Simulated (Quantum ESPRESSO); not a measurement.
# CdI2: optical spectrum from first principles, part 3 of 3

Aim: the dielectric function of CdI2, and the optical constants that follow from it. The cell comes from an older database entry, whose edges can differ from later determinations, mostly by under a per cent.

Quantum ESPRESSO 7.5; DFT, PBE, plane waves with norm-conserving potentials (PseudoDojo), scalar-relativistic, independent-particle optical response without local fields and without the non-local commutator.

So far. Step 2 (Ground state): There is a gap, 2.40 eV on this mesh (points off the mesh can give less), so no carriers' term is needed.

## (5) Dielectric function

The spectrum is a sum over vertical transitions between filled and empty bands at the fixed density, so many empty bands are needed.

This step: DFT, PBE, plane waves with norm-conserving potentials (PseudoDojo), scalar-relativistic, independent-particle optical response without local fields and without the non-local commutator (Quantum ESPRESSO 7.5).

File epsilon.in:

```
&inputpp
  prefix = 'x'
  outdir = './tmp'
  calculation = 'eps'
/
&energy_grid
  smeartype = 'gauss'
  intersmear = 0.2
  wmin = 0.0
  wmax = 22
  nw = 500
/
```

Command:

```
$ mpirun -n 4 epsilon.x -nk 4 -in epsilon.in
```

The program printed:

```text
[banner, memory and clock lines left out]

     Broadcasting variables...

     IMPORTANT: XC functional enforced from input :
     Exchange-correlation= PBE
                           (   1   4   3   4   0   0   0)
     Any further DFT definition will be discarded

     G-vector sticks info

     Fermi energy [eV] is:  4.75569
     The system is a dielectric...
     metallic system: redefining wmin =     0.000000

     Performing eps calculation...

     xx,yy,zz plasmon frequences [eV] are:    14.067506761   14.067506803   14.067684963
```

Run time: 3.5 s. Hardware: 4 MPI ranks of Arm Neoverse V2, shared host; peak memory 0.07 GiB; 14 s of CPU time.

Numbers from this step:

```
electronic dielectric constant ε∞, mean over x, y and z (by symmetry where fewer were run) : 5.316
main peak of Im epsilon, first axis                                                        : 5.834 eV
centre of weight of the strongest loss peak in the window                                  : 16.10 eV
```

Some rows of epsi_x.dat:

```text
# energy grid [eV]     epsi_x  epsi_y  epsi_z
#
    0.176352705    0.006027106    0.006027106    0.005876891
    1.234468938    0.050604252    0.050604252    0.050509006
    2.292585170    0.189338860    0.189338861    0.225986196
    3.350701403    2.764892557    2.764892557    3.563181505
    4.408817635    6.763136744    6.763136745    3.679482585
    5.466933868    6.896200660    6.896200661    8.315655574
    6.525050100    5.779453677    5.779453679    7.483069030
    7.583166333    4.840969762    4.840969764    4.362483759
    8.641282565    2.804427039    2.804427041    3.951328363
    9.699398798    2.070220169    2.070220172    1.804575153
   10.757515030    1.335049976    1.335049980    1.356167892
   11.815631263    0.929256104    0.929256108    0.827962315
   12.873747495    1.024368925    1.024368930    1.047762222
   13.931863727    0.999198961    0.999198966    0.876540730
   14.989979960    0.485577282    0.485577288    0.598318498
   16.048096192    0.366897821    0.366897828    0.368377662
   17.106212425    0.368804261    0.368804270    0.358676912
   18.164328657    0.337609639    0.337609649    0.355446764
   19.222444890    0.316478870    0.316478881    0.353537782
   20.280561122    0.282384338    0.282384351    0.289324273
   21.338677355    0.256767631    0.256767646    0.282721997
```

The Im ε has structure finer than the step of the table below, so its rows give means over 0.5 eV, whole bins alone (the curve runs from 0 to 22 eV). Peaks (eV: height): E ∥ x or y 3.92: 7.85, 5.16: 8.03, 5.82: 8.91; E ∥ z 3.53: 5.18, 4.59: 4.43, 5.64: 9.39, 6.70: 8.05, 8.20: 4.18.

Values under the direct gap are tails of Lorentzian lines. The Im ε by photon energy; means over each step:

```tsv
photon energy (eV)	E ∥ x or y	E ∥ z
0.5	0.0176	0.0173
1.0	0.0387	0.0383
1.5	0.0690	0.0702
2.0	0.126	0.138
2.5	0.387	0.516
3.0	1.48	2.65
3.5	3.95	4.17
4.0	6.92	3.94
4.5	6.44	3.87
5.0	5.97	3.99
5.5	6.79	7.80
6.0	6.83	7.41
6.5	5.41	7.02
7.0	4.79	6.54
7.5	4.58	4.24
8.0	4.64	3.62
8.5	3.41	3.86
9.0	2.65	2.79
9.5	2.44	2.32
10.0	1.79	1.74
10.5	1.49	1.44
11.0	1.22	1.39
11.5	0.982	1.15
12.0	0.930	0.834
12.5	0.947	0.929
13.0	0.959	1.01
13.5	0.885	0.899
14.0	1.05	0.899
14.5	0.821	0.833
15.0	0.499	0.632
15.5	0.423	0.394
16.0	0.387	0.391
16.5	0.411	0.391
17.0	0.392	0.378
17.5	0.329	0.341
18.0	0.338	0.344
18.5	0.366	0.345
19.0	0.324	0.332
19.5	0.306	0.317
20.0	0.285	0.282
20.5	0.265	0.305
21.0	0.239	0.277
21.5	0.250	0.273
```

Re ε against photon energy:

```tsv
photon energy (eV)	E ∥ x or y	E ∥ z
0	5.37	5.20
1	5.55	5.38
2	6.27	6.11
3	8.21	8.44
4	6.01	5.21
5	5.70	6.28
6	-0.773	1.27
7	-0.00603	-0.800
8	-0.0278	0.0350
9	-1.24	-1.05
10	-1.12	-0.895
11	-0.557	-0.401
12	-0.249	-0.247
13	-0.0771	-0.0756
14	0.0912	-0.0438
15	-0.193	-0.166
16	0.123	0.111
17	0.237	0.250
18	0.379	0.388
19	0.407	0.436
20	0.464	0.475
21	0.495	0.453
22	0.529	0.532
```

Table of refractive index n and extinction k by photon energy:

```tsv
photon energy (eV)	n, E ∥ x or y	k, E ∥ x or y	n, E ∥ z	k, E ∥ z
0	2.32	0	2.28	0
1	2.36	0.00813	2.32	0.00817
2	2.50	0.0244	2.47	0.0267
3	2.88	0.248	2.96	0.563
4	2.80	1.34	2.43	0.839
5	2.63	1.11	2.61	0.721
6	1.74	1.95	2.19	1.88
7	1.52	1.52	1.71	1.93
8	1.54	1.55	1.36	1.34
9	0.964	1.47	1.01	1.44
10	0.707	1.27	0.722	1.19
11	0.600	0.958	0.721	0.960
12	0.609	0.787	0.558	0.747
13	0.680	0.735	0.711	0.762
14	0.763	0.701	0.641	0.674
15	0.402	0.596	0.477	0.627
16	0.514	0.376	0.504	0.377
17	0.589	0.333	0.588	0.310
18	0.665	0.251	0.672	0.254
19	0.682	0.241	0.701	0.235
20	0.710	0.199	0.717	0.197
21	0.722	0.162	0.702	0.198
22	0.742	0.147	0.745	0.152
```

The loss function −Im 1/ε at q → 0 has structure finer than the step of the table below, so its rows give means over 1 eV, whole bins alone (the curve runs from 0 to 22 eV). Peaks (eV: height): E ∥ x or y 13.3: 1.24, 15.3: 2.50; E ∥ z 12.3: 1.27, 15.5: 2.73.

Values under the direct gap are tails of Lorentzian lines. The loss function −Im 1/ε at q → 0 by energy loss; means over each step:

```tsv
energy loss (eV)	E ∥ x or y	E ∥ z
1	0.00126	0.00134
2	0.00333	0.00400
3	0.0207	0.0367
4	0.0731	0.0880
5	0.113	0.0778
6	0.150	0.123
7	0.206	0.156
8	0.213	0.253
9	0.316	0.284
10	0.414	0.431
11	0.646	0.633
12	1.01	0.994
13	1.08	1.04
14	0.997	1.10
15	1.82	1.66
16	2.14	2.22
17	1.76	1.73
18	1.31	1.32
19	1.22	1.16
20	1.01	0.948
21	0.794	0.873
```

The reflectivity at normal incidence has structure finer than the step of the table below, so its rows give means over 0.5 eV, whole bins alone (the curve runs from 0 to 22 eV). Peaks (eV: height): E ∥ x or y 3.92: 32.2, 5.16: 32.2, 5.95: 39.2, 6.88: 32.4, 8.38: 41.2, 9.70: 39.3, 11.37: 34.0; E ∥ z 6.04: 36.5, 7.27: 42.1, 7.72: 38.2, 8.77: 41.4, 9.52: 41.5, 11.77: 34.7, 15.25: 29.5.

Reflectivity at normal incidence against photon energy; means over each step:

```tsv
photon energy (eV)	E ∥ x or y (%)	E ∥ z (%)
0.5	15.9	15.4
1.0	16.3	15.8
1.5	17.1	16.6
2.0	18.5	18.0
2.5	21.0	20.8
3.0	23.9	24.4
3.5	28.1	24.1
4.0	30.2	21.9
4.5	28.2	21.8
5.0	26.9	23.1
5.5	29.5	32.3
6.0	34.6	33.3
6.5	29.5	31.9
7.0	30.0	38.9
7.5	29.3	37.3
8.0	32.1	29.2
8.5	39.7	35.0
9.0	34.3	35.8
9.5	35.2	39.2
10.0	36.3	34.6
10.5	34.7	33.5
11.0	32.0	28.5
11.5	30.1	31.3
12.0	22.7	26.8
12.5	18.7	17.3
13.0	18.7	19.4
13.5	15.5	16.8
14.0	17.4	19.2
14.5	26.1	20.3
15.0	28.6	26.1
15.5	18.2	21.8
16.0	14.4	15.1
16.5	9.71	10.1
17.0	10.6	9.72
17.5	7.82	7.58
18.0	6.07	6.13
18.5	6.03	5.87
19.0	5.60	4.87
19.5	5.04	5.22
20.0	4.36	3.97
20.5	4.00	3.62
21.0	3.44	3.86
21.5	3.04	3.53
```

From ε follow the optical constants at some laser and lamp lines:

```tsv
wavelength (nm)	n xy	k xy	R (%) xy	1/α xy	n z	k z	R (%) z	1/α z
1550	2.34	0.006	16.1	20 µm	2.31	0.006	15.6	20 µm
633	2.49	0.023	18.3	2.2 µm	2.46	0.025	17.8	2.0 µm
532	2.60	0.039	19.8	1.1 µm	2.59	0.048	19.6	881 nm
405	2.89	0.263	24.0	123 nm	2.84	0.675	25.3	48 nm
365	3.08	0.488	27.0	59 nm	2.86	0.719	25.8	40 nm
248	2.63	1.109	27.0	18 nm	2.61	0.720	22.9	27 nm
193	1.84	1.502	28.7	10 nm	2.22	1.474	29.2	10 nm
```

Below the direct gap, k and the depth come from the tails of the Lorentzian lines, not from transitions.

Rows near the edge hang on the gap, which this functional as a rule makes too small, and phonon-assisted absorption is left out.

At 1064 nm the birefringence n(z) − n(x) is -0.037: the crystal is uniaxial negative at this level.

## (6) What came out

* electronic dielectric constant ε∞, mean over x, y and z (by symmetry where fewer were run) (independent particles): 5.32
* main peak of Im epsilon, first axis: 5.83 eV
* centre of weight of the strongest loss peak in the window, first axis: 16.1 eV

At this level (PBE, independent particles) CdI2 has a mean ε∞ = 5.32 and n = 2.34 at 1550 nm (E ∥ x), and Im ε peaks at 5.8 eV (E ∥ x). Distinct maxima of Im ε, read by a parabola through the highest points, lie at 3.93 eV (7.9), 5.16 eV (8.0), 5.52 eV (7.3) and 5.83 eV (8.9) for E ∥ x or y. The static values by axis are 5.37 (xy), 5.20 (z). At 1064 nm the birefringence n(z) − n(x) is -0.037: the crystal is uniaxial negative at this level. Excitons and phonon-assisted transitions are missing, and so are local fields; PBE gaps are as a rule too small, which pulls the onset down and ε∞ up. Spin-orbit coupling is left out although heavy atoms are present. epsilon.x leaves out the commutator of the non-local potential, so its intensities are off, as a rule too high. The sum runs over mesh points, so small or evenly spaced maxima can still be ripples of the mesh.

[Machine, clock, banner and «Message from routine» lines are left out of the logs.]

[Logs are printed without paths, hosts, clocks, repeated set-up lines and the standing remarks that a program may print on its own settings, such as how far it seeks lower states.]

[Hosts, paths, dates, database ids (printed as entryN), source tags and the programs' standing remarks are cut or masked in the printed files.]
